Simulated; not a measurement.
# Debye temperature of tetragonal LaSi₃Ir from its computed elastic constants: a blind estimate

LaSi₃Ir is a tetragonal metal whose structure has no inversion centre. Its Debye temperature is needed to estimate the strength of the electron–phonon coupling, and to subtract the lattice heat capacity when the lanthanum compound serves as the non-magnetic reference for its cerium relative. At low temperature only long sound waves are excited, so the elastic constants should fix the T³ term of the heat capacity. What Debye temperature should a measurement of that term give?

## From a crystal to one sound velocity

Sound in a crystal depends on direction. The first approximation replaces the crystal by a random polycrystal with a bulk modulus K and a shear modulus G. Uniform strain in all grains (Voigt) gives upper bounds on these moduli, and uniform stress (Reuss) gives lower bounds. Hill's mean lies between them.

The isotropic solid carries one longitudinal and two transverse waves:

ρv_l² = K + 4G/3,  ρv_t² = G

In a volume V, a branch of velocity v has Vω²/(2π²v³) modes per unit of angular frequency. Summing the three branches defines the mean velocity v_m:

3/v_m³ = 1/v_l³ + 2/v_t³

The second approximation is Debye's. The ω² spectrum is continued upward and cut off where it holds 3N modes, N being the number of atoms:

Vω_D³/(2π²v_m³) = 3N

With V_a = V/N, this gives

q_D = (6π²/V_a)^(1/3),  k_BΘ_D = ħv_m q_D

The cut-off misrepresents the upper part of the spectrum, but the T³ term depends only on v_m.

## Input

| quantity | symbol | value | unit | origin |
| --- | --- | --- | --- | --- |
| elastic constant C₁₁, ions relaxed, 0 K | C_11 | 234.0 | GPa | computed [1] |
| elastic constant C₁₂, ions relaxed, 0 K | C_12 | 78.18 | GPa | computed [1] |
| elastic constant C₁₃, ions relaxed, 0 K | C_13 | 94.04 | GPa | computed [1] |
| elastic constant C₃₃, ions relaxed, 0 K | C_33 | 240.6 | GPa | computed [1] |
| elastic constant C₄₄, ions relaxed, 0 K | C_44 | 77.34 | GPa | computed [1] |
| elastic constant C₆₆, ions relaxed, 0 K | C_66 | 67.90 | GPa | computed [1] |
| mean atomic mass | M̄ | 83.075 | u | tabulated atomic mass (natural abundance) |
| volume an atom | V_a | 17.470 | Å³ | computed [1] |

[1] Computed: unnamed code, DFT LDA, scalar-relativistic, plane waves, PAW.

Constants: u = 1.6605×10⁻²⁷ kg; ħ = 1.0546×10⁻³⁴ J s; k_B = 1.3806×10⁻²³ J/K; h = 6.6261×10⁻³⁴ J s.

The elastic constants include the relaxation of the ions under strain, as a slow sound wave requires.

The runs behind the computed values (settings):

| task | program | k mesh | cutoff | occupations | volume an atom (Å³) | gap on the mesh (eV) |
| --- | --- | --- | --- | --- | --- | --- |
| elastic | unnamed code | 14×14×14 | 420 eV | gaussian 0.1 eV | 17.470 | none |

## The moduli

Two auxiliary quantities serve the tetragonal averages:

M = C₁₁ + C₁₂ + 2C₃₃ − 4C₁₃
= 234.0 + 78.18 + 2 × 240.6 − 4 × 94.04 = 417.2 GPa

c² = (C₁₁ + C₁₂)C₃₃ − 2C₁₃²
= (234.0 + 78.18) × 240.6 − 2 × 94.04² = 57420 GPa²

The bulk moduli are

K_V = [2(C₁₁ + C₁₂) + 4C₁₃ + C₃₃]/9
= [2 × (234.0 + 78.18) + 4 × 94.04 + 240.6]/9 = 137.9 GPa

K_R = c²/M = 57420/417.2 = 137.6 GPa

K = (137.9 + 137.6)/2 = 137.8 GPa

The shear moduli are

G_V = (M + 3C₁₁ − 3C₁₂ + 12C₄₄ + 6C₆₆)/30
= (417.2 + 3 × 234.0 − 3 × 78.18 + 12 × 77.34 + 6 × 67.90)/30 = 74.00 GPa

G_R = 15/[18K_V/c² + 6/(C₁₁ − C₁₂) + 6/C₄₄ + 3/C₆₆]
= 15/[18 × 137.9/57420 + 6/(234.0 − 78.18) + 6/77.34 + 3/67.90] = 73.71 GPa

G = (74.00 + 73.71)/2 = 73.85 GPa

The bounds nearly coincide, so the choice of Hill's mean hardly matters.

## Velocities and Debye temperature

With 1 Å³ = 10⁻³⁰ m³, the density is

ρ = M̄/V_a = 83.075 × 1.6605×10⁻²⁷ kg/(17.470×10⁻³⁰ m³) = 7896 kg/m³

With 1 GPa = 10⁹ Pa, the velocities are

v_l = √[(137.8 + 4 × 73.85/3) × 10⁹/7896] = 5470 m/s

v_t = √[73.85 × 10⁹/7896] = 3058 m/s

v_m = [(1/5470³ + 2/3058³)/3]^(−1/3) = 3404 m/s

The mean lies close to v_t because the inverse cubes favour the slow waves. The shear modulus therefore largely decides the answer.

The last step takes two factors:

ħv_m/k_B = (1.0546×10⁻³⁴ J s)/(1.3806×10⁻²³ J/K) × 3404 m/s = 2.600×10⁻⁸ K m

6π²/V_a = 6π²/(17.470×10⁻³⁰ m³) = 3.390×10³⁰ m⁻³

Θ_D = 2.600×10⁻⁸ × (3.390×10³⁰)^(1/3) = 390.6 K

| step | symbol | value | unit |
| --- | --- | --- | --- |
| auxiliary sum | M | 417.2 | GPa |
| auxiliary product | c^2 | 57420 | GPa² |
| Voigt bulk modulus | K_V | 137.9 | GPa |
| Reuss bulk modulus | K_R | 137.6 | GPa |
| Voigt shear modulus | G_V | 74.00 | GPa |
| Reuss shear modulus | G_R | 73.71 | GPa |
| Hill bulk modulus | K | 137.8 | GPa |
| Hill shear modulus | G | 73.85 | GPa |
| density | ρ | 7896 | kg/m³ |
| longitudinal sound velocity of the polycrystal | v_l | 5470 | m/s |
| transverse sound velocity | v_t | 3058 | m/s |
| Debye mean velocity | v_m | 3404 | m/s |
| Debye temperature from the elastic constants | Θ_D | 390.6 | K |

## How far the value can be trusted

**Stiffness.** The LDA usually binds metals of this kind too tightly and makes them too stiff, by perhaps 10%. Since Θ_D goes as the square root of the moduli, the computed value may be about 5%, or 20 K, too high. The volume error that goes with it matters little: at fixed moduli v_m goes as V_a^(1/2) and q_D as V_a^(−1/3), which leaves only V_a^(1/6).

**Averaging.** The heat capacity averages v⁻³ over directions, which is not quite what Hill's moduli do. The shear constants C₄₄, C₆₆ and (C₁₁ − C₁₂)/2 lie within about 15% of one another, and the difference between the two averages is of second order in that spread. It should stay below 1%.

**The measured coefficient.** The T³ coefficient goes as v_m⁻³, so a 10% error in it shifts Θ_D by about 3%, or some 10 K, either way. The pure T³ law holds only up to roughly Θ_D/50, here about 8 K. A fit carried higher usually takes in extra heat capacity from the flattening acoustic branches and gives too low a Θ_D.

**Counting.** The value here counts all five atoms of the formula unit. If a measurement is evaluated with one oscillating unit per formula, V_a is replaced by 5V_a and the quoted Θ_D falls by a factor of 5^(1/3), about 1.7. Such a value must be converted before it is compared.

## Committed value

**Θ_D = 391 K, with an error bar of +20 K and −40 K**, for the T³ coefficient evaluated per atom. The bar is longer downward because both the LDA's excess stiffness and a fit carried to too high a temperature would put the measured value below the computed one.

## Against the measured heat capacity

| quantity | by hand | reference | unit | hand value less reference |
| --- | --- | --- | --- | --- |
| Debye temperature, against measurement (from T^3 coefficient of low-temperature heat capacity) | 390.6 | 385 (a) | K | +5.6 (+1.5 %) |

(a) Measured: "Physical properties of noncentrosymmetric superconductor LaIrSi3: A {\mu}SR study" (2014, arXiv:1407.6680); low-temperature heat capacity fit; arc-melted polycrystal annealed at 900 C; derived from the fitted T^3 coefficient with 5 atoms per formula unit; stated uncertainty 2.1 %.

The bar held, but it was a wide one: it ran over 60 K, and the miss is about 6 K. The reference comes from the T³ coefficient of an annealed polycrystal, evaluated with five atoms per formula unit, so it is counted as here and needs no conversion. Its stated uncertainty of 2.1% is about 8 K. The miss lies within that, so the two values agree and there is no cause to look for.

The weighing of errors was cautious. It allowed for an LDA result about 20 K too high, whereas the lower end of the reference's stated uncertainty lies only about 14 K below the computed value. The long downward arm of the bar was not needed for this compound.

## What the agreement covers

The measured Θ_D is the T³ coefficient rewritten through Debye's formula. The comparison therefore tests the mean sound velocity and leaves the cut-off at 3N modes untested. For LaSi₃Ir that cut-off is a poor picture: with five atoms in the cell, twelve of the fifteen branches are optical, and light silicon vibrates beside heavy lanthanum and iridium.

This narrows one use named at the opening. A single Θ_D gives the lattice heat capacity to be subtracted from that of the cerium relative only in the T³ range, up to roughly 8 K. Above it, the measured heat capacity of the lanthanum compound itself is the better guide.

The input that limits the accuracy is the shear stiffness. The transverse waves dominate v_m, so that at fixed volume, very nearly,

Θ_D ∝ G^(1/2)

An error of 10% in G, which is usual for the LDA, shifts Θ_D by about 5%, or 20 K. Among the single constants C₁₁ and C₄₄ count most, and about equally: they enter G_V as 4C₁₁/30 and 12C₄₄/30, each about two fifths of its value. An error of 10% in either one alone shifts Θ_D by about 2%, or 8 K, which is as much as the stated uncertainty of the measurement.

Measured cost of this study's runs, whether or not they are used above (LDA, LaSi3Ir, 5 atoms), all on 8 threads of Arm Neoverse V1, shared host:

| run | k-mesh | cutoff | runs | wall time |
| --- | --- | --- | --- | --- |
| cell relaxation | 10×10×10 | 590 eV | 2 | 37 to 56 s each |
| elastic constants | 10×10×10 | 590 eV | 1 | 4.8 min |
| cell relaxation | 14×14×14 | 420 eV | 1 | 69 s |
| elastic constants | 14×14×14 | 420 eV | 1 | 9.6 min |

[Starting structures of one or more of these runs were taken from the Crystallography Open Database.]
